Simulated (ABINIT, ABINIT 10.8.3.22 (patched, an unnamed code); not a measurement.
## A GW chain in ABINIT: BN (Qingsongite)

Wanted: ground state, empty states, screening and self-energy for BN (Qingsongite).

Method: LDA and many-body steps on it, plane waves, in ABINIT 10.8.3.22 (patched build).

### 1. The starting structure

It takes space group F-43m (No. 216, cubic). The conventional cell has a = 3.615 Å, b = 3.615 Å, c = 3.615 Å, α = 90.00°, β = 90.00°, γ = 90.00°. Nearest to B lie 4 N at 1.57 Å. Nearest to N lie 4 B at 1.57 Å. Farther neighbours and most contacts between anions are not listed.

The cell and positions come from the Crystallography Open Database and are kept as given unless a step says otherwise.

### 2. Ground state

This step: ABINIT 10.8.3.22 (patched build); DFT, LDA, plane waves, norm-conserving pseudopotentials.

The ground-state density comes first.

Contents of run.abi:

```
acell 3*1.0 Angstrom
rprim 
  -0.000000000000 1.807500000000 1.807500000000
  1.807500000000 0.000000000000 1.807500000000
  1.807500000000 1.807500000000 -0.000000000000
ntypat 2
znucl 5 7
natom 2
typat 1 2
xred 
  0.000000000000 0.000000000000 0.000000000000
  0.250000000000 0.250000000000 0.250000000000
pp_dirpath "pseudos"
pseudos "B.upf, N.upf"
ecut 36
ngkpt 10 10 10
nshiftk 1
shiftk 0 0 0
kptopt 1
chksymbreak 0
nband 9
occopt 1
tolvrs 1e-10
nstep 60
prtwf 0
optforces 0
optstress 0
indata_prefix "in"
outdata_prefix "out"
tmpdata_prefix "tmp"
```

Command:

```bash
abinit run.abi > log
```

Numbers of over 12 decimals in the logs are rounded to 6 here.

What it wrote:

```text
.Version 10.8.3.22 of ABINIT. v10.8.2 released Aug 2026.

 Symmetries : space group F-4 3 m (#216); Bravais cF (face-center cubic)
================================================================================
 Values of the parameters that define the memory need of the present run
     intxc =       0    ionmov =       0      iscf =       7    lmnmax =       4
     lnmax =       4     mgfft =      30  mpssoang =       2    mqgrid =    3001
     natom =       2  nloc_mem =       1    nspden =       1   nspinor =       1
    nsppol =       1      nsym =      24    n1xccc =    2501    ntypat =       2
    occopt =       1   xclevel =       1
-    mband =           9        mffmem =           1         mkmem =          47
       mpw =         845          nfft =       27000          nkpt =          47
================================================================================
  Rough estimation (10% accuracy) of disk space for files :
================================================================================

--------------------------------------------------------------------------------
------------- Echo of variables that govern the present computation ------------
--------------------------------------------------------------------------------
 -outvars: echo values of preprocessed input variables --------
            acell      1.8897261259E+00  1.8897261259E+00  1.8897261259E+00 Bohr

      chksymbreak           0
             ecut      3.60000000E+01 Hartree
-          fftalg         112

              ixc       -1012
              kpt      0.00000000E+00  0.00000000E+00  0.00000000E+00
                       1.00000000E-01  0.00000000E+00  0.00000000E+00
                       2.00000000E-01  0.00000000E+00  0.00000000E+00
                       3.00000000E-01  0.00000000E+00  0.00000000E+00
                       4.00000000E-01  0.00000000E+00  0.00000000E+00
                       5.00000000E-01  0.00000000E+00  0.00000000E+00
                       1.00000000E-01  1.00000000E-01  0.00000000E+00
                       2.00000000E-01  1.00000000E-01  0.00000000E+00
                       3.00000000E-01  1.00000000E-01  0.00000000E+00
   [... 36 further rows ...]
                      -3.00000000E-01  4.00000000E-01  2.00000000E-01
                      -3.00000000E-01  5.00000000E-01  2.00000000E-01
         kptrlatt       10    0    0      0   10    0      0    0   10
          kptrlen      4.83050094E+01
P           mkmem          47
            natom           2
            nband           9
            ngfft          30      30      30
             nkpt          47
            nstep          60
             nsym          24
           ntypat           2
              occ      2.000000  2.000000  2.000000  2.000000  0.000000  0.000000
[...]
optforces           0
        optstress           0
            prtwf           0
            rprim     -0.0000000000E+00  1.8075000000E+00  1.8075000000E+00
[...]
spgroup         216

           tolvrs      1.00000000E-10

             xred      0.0000000000E+00  0.0000000000E+00  0.0000000000E+00
[...]
znucl        5.00000    7.00000

================================================================================

 chkinp: Checking input parameters for consistency.

================================================================================
== DATASET  1 ==================================================================
-   mpi_nproc: 1, omp_nthreads: -1 (-1 if OMP is not activated)

--- !DatasetInfo
iteration_state: {dtset: 1, }
dimensions: {natom: 2, nkpt: 47, mband: 9, nsppol: 1, nspinor: 1, nspden: 1, mpw: 845, }
cutoff_energies: {ecut:  36.0, pawecutdg:  -1.0, }
electrons: {nelect:   8.00000000E+00, charge:   0.00000000E+00, occopt:   1.00000000E+00, tsmear:   1.00000000E-02, }

 Real(R)+Recip(G) space primitive vectors, cartesian coordinates (Bohr,Bohr^-1):
 R(1)=  0.0000000  3.4156800  3.4156800  G(1)= -0.1463837  0.1463837  0.1463837
 R(2)=  3.4156800  0.0000000  3.4156800  G(2)=  0.1463837 -0.1463837  0.1463837
 R(3)=  3.4156800  3.4156800  0.0000000  G(3)=  0.1463837  0.1463837 -0.1463837
 Unit cell volume ucvol=  7.9700586E+01 bohr^3
 Angles (23,13,12)=  6.00000000E+01  6.00000000E+01  6.00000000E+01 degrees

 getcut: wavevector=  0.0000  0.0000  0.0000  ngfft=  30  30  30
         ecut(hartree)=     36.000   => boxcut(ratio)=   2.30194

 getcut : COMMENT -
  Note that boxcut > 2.2 ; recall that boxcut=Gcut(box)/Gcut(sphere) = 2
  is sufficient for exact treatment of convolution.
  Such a large boxcut is a waste : you could raise ecut
  e.g. ecut=   47.690509 Hartrees makes boxcut=2

--- Pseudopotential description ------------------------------------------------
- B Generated using ONCVPSP code by D. R. Hamann
-  5.00000   3.00000  180309                  znucl, zion, pspdat
12 -1012 1 -1 1498                            pspcod,pspxc,lmax,lloc,mmax
     nproj     2     2
  pspatm : epsatm=    3.19369156
         --- l  ekb(1:nproj) -->
[...]
pspatm: atomic psp has been read  and splines computed

- N Generated using ONCVPSP code by D. R. Hamann
-  7.00000   5.00000  180309                  znucl, zion, pspdat
12 -1012 1 -1 1058                            pspcod,pspxc,lmax,lloc,mmax
     nproj     2     2
  pspatm : epsatm=    5.30777321
         --- l  ekb(1:nproj) -->
[...]
1   -4.361519   -1.032581
 pspatm: atomic psp has been read  and splines computed

   6.80117181E+01                                ecore*ucvol(ha*bohr**3)
--------------------------------------------------------------------------------

_setup2: Arith. and geom. avg. npw (full set) are     822.053     822.026

================================================================================

--- !BeginCycle
iteration_state: {dtset: 1, }
solver: {iscf: 7, nstep: 60, nline: 4, wfoptalg: 0, }
tolerances: {tolvrs: 1.00E-10, }

     iter   Etot(hartree)      deltaE(h)  residm     vres2
 ETOT  1  -13.373554539444    -1.337E+01 1.869E-01 1.738E+02
 ETOT  2  -13.391633272754    -1.808E-02 9.444E-03 1.256E+02
 ETOT  3  -13.425109141039    -3.348E-02 4.998E-03 7.355E-01
 ETOT  4  -13.425279588231    -1.704E-04 5.349E-03 1.834E-03
 ETOT  5  -13.425279820483    -2.323E-07 8.607E-04 3.082E-05
 ETOT  6  -13.425279826115    -5.633E-09 7.308E-04 1.019E-06
 ETOT  7  -13.425279826320    -2.047E-10 5.727E-04 1.030E-09
 ETOT  8  -13.425279826320    -1.315E-13 6.420E-04 5.655E-12

 At SCF step    8       vres2   =  5.66E-12 < tolvrs=  1.00E-10 =>converged.

--- !ResultsGS
iteration_state: {dtset: 1, }
comment   : Summary of ground state results
lattice_vectors:
- [ -0.0000000,   3.4156800,   3.4156800, ]
- [  3.4156800,   0.0000000,   3.4156800, ]
- [  3.4156800,   3.4156800,  -0.0000000, ]
lattice_lengths: [   4.83050,    4.83050,    4.83050, ]
lattice_angles: [ 60.000,  60.000,  60.000, ] # degrees, (23, 13, 12)
lattice_volume:   7.9700586E+01
convergence: {deltae: -1.315E-13, res2:  5.655E-12, residm:  6.420E-04, diffor:  0.000E+00, }
etotal    :  -1.34252798E+01
entropy   :   0.00000000E+00
fermie    :   2.94210603E-01
cartesian_stress_tensor: null
pressure_GPa: null
xred      :
- [  0.0000E+00,   0.0000E+00,   0.0000E+00,  B]
- [  2.5000E-01,   2.5000E-01,   2.5000E-01,  N]
cartesian_forces: null
force_length_stats: {min: null, max: null, mean: null, }

 Integrated electronic density in atomic spheres:
 ------------------------------------------------
 Atom  Sphere_radius  Integrated_density
    1        2.00000          3.31747834
    2        2.00000          5.72805975
================================================================================

 ----iterations are completed or convergence reached----

 Mean square residual over all n,k,spin=   26.307E-07; max=  64.199E-05
 reduced coordinates (array xred) for    2 atoms
       0.000000000000      0.000000000000      0.000000000000
       0.250000000000      0.250000000000      0.250000000000
 rms dE/dt=  0.0000E+00; max dE/dt=  0.0000E+00; dE/dt below (all hartree)
    1       0.000000000000      0.000000000000      0.000000000000
    2       0.000000000000      0.000000000000      0.000000000000

 cartesian coordinates (angstrom) at end:
    1      0.000000     0.000000     0.000000
    2      0.903750     0.903750     0.903750
 length scales=  1.889726125908  1.889726125908  1.889726125908 bohr
              =  1.000000000000  1.000000000000  1.000000000000 angstroms
 prteigrs : about to open file out_EIG
 Fermi (or HOMO) energy (hartree) =   0.29421   Average Vxc (hartree)=  -0.48548
 Eigenvalues (hartree) for nkpt=  47  k points:
 kpt#   1, nband=  9, wtk=  0.00100, kpt=  0.0000  0.0000  0.0000 (reduced coord)
  -0.44300    0.29421    0.29421    0.29421    0.61568    0.61568    0.61568    0.67793
   1.19366
 prteigrs : prtvol=0 or 1, do not print more k-points.

--- !EnergyTerms
iteration_state     : {dtset: 1, }
comment             : Components of total free energy in Hartree
kinetic             :  9.44478844231262E+00
hartree             :  1.77271654246147E+00
xc                  : -4.35042966599806E+00
Ewald energy        : -1.31703929426445E+01
psp_core            :  8.53340249781675E-01
local_psp           : -6.80784439827319E+00
non_local_psp       : -1.16745805396034E+00
total_energy        : -1.34252798263203E+01
total_energy_eV     : -3.65320474814379E+02
band_energy         :  5.51228754875553E-02

== END DATASET(S) ==============================================================
================================================================================

 -outvars: echo values of variables after computation  --------
           etotal     -1.3425279826E+01
            nband           9
             nkpt          47
          spgroup         216
 [... the other variables as echoed above ...]

 Calculation completed.
```

Run time: 10 s. Hardware: 1 MPI rank of Arm Neoverse V1, shared host; peak memory 0.06 GiB.

Numbers from this step:

```
total energy               : -365.3205 eV
gap                        : 4.420 eV
k of the valence top       : 0, 0, 0
k of the conduction bottom : 0.5, 0.5, 0
least direct gap           : 8.748 eV
```

The gap is indirect, with the least direct gap 4.33 eV higher.

[end of part 1 of 3]

[Paths, hosts, dates, memory and timing lines, banners, echoed tables and standing remarks are left out of the program output.]

[Logs are printed without paths, hosts, clocks, repeated set-up lines and the standing remarks that a program may print on its own settings, such as how far it seeks lower states.]

[Runs of the session that timed out or met a known fault of the program may be left out.]

[Hosts, paths, dates, database ids (printed as entryN), source tags and the programs' standing remarks are cut or masked in the printed files.]

[G0W0 gaps are taken among the corrected bands and points alone; a level outside them can change the order at an edge.]

[Where the unnamed code stands beside ABINIT at settings called matched, ABINIT's density can come from a denser mesh and the files from another edition; pairs whose starting gaps differed by over 0.03 eV were left out, so agreement reads better than it is.]
